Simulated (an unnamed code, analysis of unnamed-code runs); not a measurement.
# The substitutional impurity Ca_B in BP (F-43m) at charge −1, part 2 of 2

Aim: the structure, spin and electronic states of Ca_B in BP (F-43m) with charge −1. The model is a cell of 64 host atoms with 1 B taken out and 1 Ca put in.

unnamed code; plane-wave PAW DFT, LDA; relaxation and single points of a defect supercell at fixed charge in a uniform background.

So far: Starting point; Geometry, LDA.

## Step 3: Single point

Level of this step: plane-wave PAW DFT, LDA; single point of a charged defect supercell on the structure relaxed with LDA (unnamed code).

The relaxed structure is kept and the sampling changed to a 2×2×2 shifted mesh. This run also reports how far each state near the gap is spread.

The sampling is now a 2×2×2 shifted mesh.

qm1.point/input.yaml reads:

```yaml
crystal:
  checkpoint: "../qm1.relax_smeared.run"
  host: checkpoint
total_charge: -1
basis:
  ecutwfc: 420
  xc_grid: 2
hamiltonian:
  xc: lda
kpoints:
  mp_grid: { grid: [2, 2, 2], shift: [0.5, 0.5, 0.5] }
scf:
  occupations: { method: fermi_dirac, width: 0.01 }
  max_iter: 80
output:
  forces: true
  eigenvalues: true
  charged_corrections:
    epsilon: 9.3
    static_epsilon: 9.45
    defect_position: [0.5, 0.5, 0.5]
  eigenstates: { localisation: true }
  populations: true
  band_densities: [{ bands: [v1, v1] }, { bands: [c1, c1] }]
  write_density: true
  write_potential: true
  volumetric_format: npy
checkpoint:
  write: "../qm1.point.run"
  compress: false
  write_wavefunctions: false
  write_every: 100000
```

Started as:

```console
$ dft run input.yaml --threads 4 --pin off --max-ram 7536MiB --backend cpu --events-out ev --progress --plain --runs-dir out
```

Numbers of over 12 decimals in the logs are rounded to 6 here.

The program printed:

```text
[...]
crystal.checkpoint: the structure is that of <dir>, a `relax` run, at its step 12: its result, under lda at a charge of -1 e; 64 atoms read, 0 with a starting moment; no density is read with it (checkpoint.read); crystal.structure_sha256 for this input is
[...]
Crystal: 64 atoms, lattice volume = 724.303 Å³
Basis set: ecut = 420 eV, 14147 PW (Γ), exchange–correlation on 128×128×128 points (8 copies of the dense FFT grid, shifted against one another)
Bands: 196, of which v1, the nominal top of the filled ones, is band 132 counted from 1 (131 counted from 0)
Symmetry: 1 space group operations
[...]
k-points: 4 of 8 (time reversal used)
[...]
SCF iter   1: F=—  HF=-29659.590507 eV  |F-HF|=—  |Δ(HF+E_count)|=         —  Δρ=7.81e-3  dr2=8.23e-1  ethr=1.77e-3  ⟨swp⟩=7.8  Hψ=3951  notcnv=0  defer=102
[...]
SCF iter   7: F=-29659.380425 eV  HF=-29659.380425 eV  |F-HF|=1.33e-8  |Δ(HF+E_count)|=  9.02e-10  Δρ=1.50e-6  dr2=2.39e-8  ethr=3.79e-11  ⟨swp⟩=19.2  Hψ=6964  notcnv=0
SCF 1 converged in 7 iterations: F = -29659.380425 eV  dr2 = 2.39e-8
[...]
SCF converged after 7 iterations
Free energy (F): -29659.380425 eV
[...]
Internal energy: -29659.380425 eV  (E = F + TS)
E sigma→0 (E₀):  -29659.380425 eV
Fermi energy:    10.797234 eV
[...]
--- Forces (eV/Å), atoms counted from 1 ---
  atom   1  B      0.02444827     0.01814860    -0.01774538
  atom   2  B      0.09712704     0.07710754    -0.07632583
  [... 5 atoms left out ...]
  atom   8  P      0.02571801     0.13594246    -0.13235117
  [... 3 atoms left out ...]
  atom  12  B     -0.05431041    -0.07585596     0.05339366
  [... 6 atoms left out ...]
  atom  19  B     -0.05515531    -0.05375455     0.07575733
  [... 11 atoms left out ...]
  atom  31  P      0.04160034    -0.13202466     0.13233424
  [... 2 atoms left out ...]
  atom  34  B     -0.13066980    -0.01750192     0.01725799
  [... 9 atoms left out ...]
  atom  44  B      0.03246297    -0.04364696     0.16665722
  [... 1 atom left out ...]
  atom  46  P     -0.15502027    -0.02680269    -0.09467912
  [... 6 atoms left out ...]
  atom  53  P     -0.15631214     0.09488741     0.02739227
  [... 3 atoms left out ...]
  atom  57  Ca     0.36651820    -0.12235099     0.11996787
  atom  58  B     -0.07490354     0.01401554    -0.01486556
  [... 6 atoms left out ...]
  max |Σ_I F_I| component: 2.50e-5 eV/Å
--- Charged-cell corrections in eV (Makov–Payne, q = -1.000 e, ε = 9.300 of the electrons, 9.450 with the ions) ---
[...]
E_corr1          = +0.244589  (monopole, q²α_M/2εL)
  F Makov-Payne    = n/a  (the rows are of the electrons' constant alone; dft place-levels tells what screens the charge)
[...]
--- Band table (eV) ---
[...]
[... further k-points left out ...]
--- Löwdin populations: 64 sites ---
  site symbol       q [e]
     0      B      3.7188
     1      B      3.7119
  [... 5 atoms left out ...]
     7      P      4.7754
  [... 3 atoms left out ...]
    11      B      3.7116
  [... 6 atoms left out ...]
    18      B      3.7117
  [... 11 atoms left out ...]
    30      P      4.7774
  [... 2 atoms left out ...]
    33      B      3.7251
  [... 9 atoms left out ...]
    43      B      3.7578
  [... 1 atom left out ...]
    45      P      4.7064
  [... 6 atoms left out ...]
    52      P      4.7059
  [... 3 atoms left out ...]
    56     Ca      8.2767
    57      B      3.7527
  [... 6 atoms left out ...]
  spilling = 0.009857 (of n_electrons = 264.000000)
--- Band densities, each state counted as filled ---
  window                                       electrons  max residual (eV)  cut levels
  bands: [v1, v1]                               2.000000             1.8e-9           0
  bands: [c1, c1]                               2.000000             1.4e-4           0
```

Wall time 44 s (4 threads of Arm Neoverse V1, shared host); peak memory 2.7 GiB.

Under LDA at a 2×2×2 shifted mesh the largest force component on this structure is 0.37 eV/Å, so it isn't at rest in these settings.

States next to the filling edge at the first k-point, on the run's own zero (eigenstates.tsv). The participation number counts the atoms that a state is spread over, of 64; bands count from 0.

| spin | band | energy (eV) | occupation | participation | largest share on | share |
| --- | --- | --- | --- | --- | --- | --- |
| both | 126 | 8.804 | 2.00 | 21.3 | P8 | 0.13 |
| both | 127 | 9.022 | 2.00 | 47.4 | P8 | 0.06 |
| both | 128 | 9.045 | 2.00 | 57.7 | P8 | 0.02 |
| both | 129 | 9.157 | 2.00 | 13.6 | P8 | 0.21 |
| both | 130 | 9.934 | 2.00 | 18.0 | P31 | 0.17 |
| both | 131 | 10.323 | 2.00 | 15.4 | P46 | 0.16 |
| both | 132 | 11.228 | 0.00 | 60.9 | B2 | 0.03 |
| both | 133 | 11.244 | 0.00 | 61.0 | Ca57 | 0.03 |
| both | 134 | 11.582 | 0.00 | 57.9 | P64 | 0.03 |
| both | 135 | 11.895 | 0.00 | 60.0 | P40 | 0.03 |
| both | 136 | 11.901 | 0.00 | 56.1 | P46 | 0.03 |

Under LDA at the first k-point of a 2×2×2 shifted mesh, the highest filled state is spread over 15 of 64 atoms, and the lowest empty one, 0.90 eV above it, is spread over 61 of 64 atoms.

Valence electrons by atom (Löwdin), nearest atoms first, with the excess over far atoms of the same element, which can also hold differences between inequivalent host sites (the log counts sites from 0):

| atom | distance from the centre (Å) | electrons | excess |
| --- | --- | --- | --- |
| Ca57 | 0.72 | 8.277 | - |
| P8 | 1.98 | 4.775 | 0.564 |
| P31 | 2.24 | 4.777 | 0.566 |
| P46 | 2.73 | 4.706 | 0.495 |
| P53 | 2.74 | 4.706 | 0.494 |
| B12 | 3.18 | 3.712 | -0.025 |
| B19 | 3.18 | 3.712 | -0.024 |
| B58 | 3.20 | 3.753 | 0.017 |

Smooth density of the highest filled band in the ac plane at fractional y = 0.500, through the centre, with atoms of B and Ca within 0.45 Å of it.

Values in units of 1e-2 Å⁻³, 13 rows by 16 columns, each cell a mean:
```
1.7 0.9 0.2 0.1 0.1 0.1 0.0 0.1 0.1 0.1 0.0 0.1 0.2 0.2 0.4 1.3
0.5 0.4 0.2 0.3 0.3 0.2 0.1 0.0 0.1 0.1 0.1 0.2 0.6 0.8 0.2 0.2
0.1 0.2 0.5 0.9 0.5 0.3 0.1 0.0 0.0 0.0 0.1 0.3 0.8 0.8 0.3 0.1
0.0 0.1 0.2 0.3 0.5 0.2 0.1 0.1 0.0 0.1 0.3 0.3 0.2 0.2 0.1 0.1
0.0 0.0 0.1 0.1 0.1 0.3 0.7 0.5 0.5 0.6 0.6 0.4 0.1 0.1 0.1 0.1
0.0 0.0 0.0 0.0 0.1 0.4 0.8 0.8 2.8 2.5 0.8 0.3 0.1 0.0 0.1 0.0
0.0 0.0 0.0 0.0 0.0 0.1 0.2 0.1 0.6 1.8 1.9 0.2 0.0 0.0 0.0 0.0
0.0 0.0 0.0 0.0 0.0 0.0 0.0 0.0 0.1 0.4 0.6 0.3 0.0 0.1 0.1 0.0
0.0 0.0 0.1 0.1 0.1 0.2 0.1 0.1 0.2 0.4 0.5 0.2 0.1 0.1 0.1 0.0
0.0 0.0 0.1 0.3 0.2 0.2 0.1 0.0 0.1 0.1 0.1 0.2 0.5 0.5 0.2 0.0
0.1 0.1 0.0 0.2 0.4 0.2 0.0 0.0 0.0 0.0 0.1 0.4 1.7 1.6 0.4 0.1
0.9 0.4 0.1 0.1 0.2 0.1 0.1 0.1 0.1 0.1 0.1 0.2 0.7 0.7 0.3 0.8
1.1 0.6 0.2 0.1 0.0 0.0 0.0 0.1 0.1 0.1 0.0 0.1 0.2 0.1 0.9 2.5
```
Columns run along a (9.0 Å), rows up along c (9.0 Å). Atoms in or near the plane, at fractional coordinates: B at (0.00, 0.00), B at (0.25, 0.25), B at (0.00, 0.50), B at (0.24, 0.75), B at (0.50, 0.00), B at (0.75, 0.24), Ca at (0.57, 0.53), B at (0.75, 0.76).

Smooth density of the lowest empty band in the ac plane at fractional y = 0.500, through the centre, with atoms of B and Ca within 0.45 Å of it.

Ten steps, logarithmic in the rise over the least value, from '_' (0.04 × 1e-2 Å⁻³) to '@' (1.26 × 1e-2 Å⁻³), each cell a mean:
```
==**##%%%%@@@@@@%%##**++==----**##%%%%@@@@%%##**++
====++####%%%%%%##**==--======++##%%%%%%%%##**====
++==----++******++==..--==++====++**####**++----==
****++++--------::::==++++++++====++++======++++**
**########**==++++++**************##****########**
########%%##++****************##%%%%%%**%%%%######
******####**==++****************##%%%%**##########
****++++++==::::==++**********++**####++::==******
++==--==++++==::..--++++******====******++====++**
==::==**####**++==::--==**##%%##**##%%%%%%##++++++
--==**##%%%%##**++====++%%@@@@%%##%%%%@@@@%%##**++
::++##%%%%%%%%##****++**%%@@@@%%**%%@@@@@@%%####**
--++**%%%%%%%%####**++++**%%@@%%**##%%@@@@%%##****
==--++##%%%%######**++--__++##**++**%%%%%%%%**==++
++====++**********++==::__::======++######**----++
**++++==----------==--::::------==++++++==::--++++
********++++--====++====----==++******====++******
****########++******++++====++**##%%##++####******
############++++******++++++++**##%%##++##****####
####**++++++==::--==++**++++++++******==--==++**##
##**==--==++++==----==++++++======++++++==----++##
**++--++##########++--==++++--==**########**====**
**++**##%%@@%%%%%%##++======--++##%%%%%%%%%%**++**
==**##%%@@@@@@@@%%##**++::..--**##%%%%@@@@%%##**++
```
Columns run along a (9.0 Å), rows up along c (9.0 Å). Atoms in or near the plane, at fractional coordinates: B at (0.00, 0.00), B at (0.25, 0.25), B at (0.00, 0.50), B at (0.24, 0.75), B at (0.50, 0.00), B at (0.75, 0.24), Ca at (0.57, 0.53), B at (0.75, 0.76).

Valence density in the ac plane at fractional y = 0.500, through the centre, with atoms of B and Ca within 0.45 Å of it. It is the smooth field of the valence electrons, not physical close to the nuclei.

Ten steps, logarithmic in the rise over the least value, from '_' (0.1 e/Å³) to '@' (5.5 e/Å³), each cell a mean:
```
++++==--::..__..::--==++++++++==::..____..::==++++
++++==--::::..::::--==++++++====--::....::--====++
--====--------------====--====--------------------
::::--============----::::::----============----::
....::==++++++++==--::......::--==++++++++==--::..
__..::==++++==++==--..______..::==++++==++==--..__
__..::--++++++++==--..________::--++++++++==--..__
..::----==++++====--::..____..::--====++====--::..
--------------------::::::--====------------------
======----::::::::::::::==##%%##++::::::::--======
++++==--::..__....::::--**@@@@@@**--....::--==++++
==++==--..______....::--**@@@@@@##--____..::==++++
++++==--::______..::::--++##%%##++::____..::==++++
++++==--::......::--------==++==--......::--====++
--====----------------::::......::::::--------====
::::----==========----::..____..::--========----::
....::--==++++++==--::..______::--==++++++==--::..
__..::--++++==++++--::________::==++++==++==--..__
__..::--==++++++++--::..____..::==++++++++==--..__
..::----==++++++==--::::....::--====++++++==--::..
--------====--====----------------==========------
======----::::::----==========----::::::----======
++++==--::......::--==++++++++==::......::--==++++
==++==--::______::--==++==++++--::..____..::==++++
```
Columns run along a (9.0 Å), rows up along c (9.0 Å). Atoms in or near the plane, at fractional coordinates: B at (0.00, 0.00), B at (0.25, 0.25), B at (0.00, 0.50), B at (0.24, 0.75), B at (0.50, 0.00), B at (0.75, 0.24), Ca at (0.57, 0.53), B at (0.75, 0.76).

From the caveats of place-levels on the LDA run of this state at a 2×2×2 shifted mesh, each cut to its opening words:

- charge −1: it parts from the run at its places by a charge that spreads by about 2.8 Å along one vector (1.6 Å or more is wide), by its potential at epsilon 9.3, taken [...]
- charge −1: its alignment with the host at atomic sites is doubtful: the mean over the far sites moves by -0.2394 eV from their farther parts to their nearer, more than [...]
- charge −1: the host's ions (past the first shell or, of a walk that freed a part, those that it held) aren't shown at rest: they stand up to 0.087 Å off their sites, [...]
- charge −1: its displacements don't fall off away from the defect: farther atoms stand 0.029 Å off the host's places

## Step 4: Summary of results

```
charge                                                                 : −1
total moment                                                           : none, the run has no spin polarisation
energy gained in the first finished relaxation of this state as set up : 12.11 eV, from the randomly displaced start
largest displacement from the ideal sites                              : 0.79 Å
neighbours of Ca57                                                     : P 2.46, P 2.46, P 2.46, P 2.64, B 2.65, B 2.65 Å
move of Ca57 off its site                                              : 0.72 Å
highest filled state at the first k-point                              : spread over 15 of 64 atoms
lowest empty state at the first k-point                                : 0.90 eV above it, spread over 61 of 64 atoms
```

In words: At charge −1 the cell relaxes by 12.11 eV from its start (a figure that depends in part on that start) in its first finished relaxation; after the last one (LDA) atoms stand up to 0.79 Å from the ideal sites; at the first k-point the highest filled state is spread over 15 of 64 atoms and the lowest empty one lies 0.90 eV above it. place-levels (LDA) holds charge −1 at 0 μB (lowest) and 2 μB (0.96 eV over the lowest), and puts (0/−1) at 0.64 eV above the valence top, with a gap of 1.14 eV. The energy fell by 12.112 eV from the randomly displaced start; against the sites as typed, P53 ends farthest off, by 0.79 Å, once the mean shift is taken out. Ca57 ends 0.72 Å from where it was put, so the defect's name tells the start alone. Against a neutral run at the same places, place-levels reads the difference in charge as wide (2.79 Å where it is widest against the cell, wide from 1.56 Å); the carrier so read can be that of either run. Keep in mind: the images are only 9.0 Å apart; LDA makes the gap too small and tends to spread out bound carriers; force components of up to 0.37 eV/Å remain in a run at the final settings.

[Logs are printed without paths, hosts, clocks, repeated set-up lines and the standing remarks that a program may print on its own settings, such as how far it seeks lower states.]

[Hosts, paths, dates, database ids (printed as entryN), source tags and the programs' standing remarks are cut or masked in the printed files.]

[A defect's name tells the site on which it was built; relaxed atoms can leave that site.]

[For some hosts the program warned that the k-mesh of the response run may be too coarse for force constants and the static dielectric constant; such warnings are not shown here.]
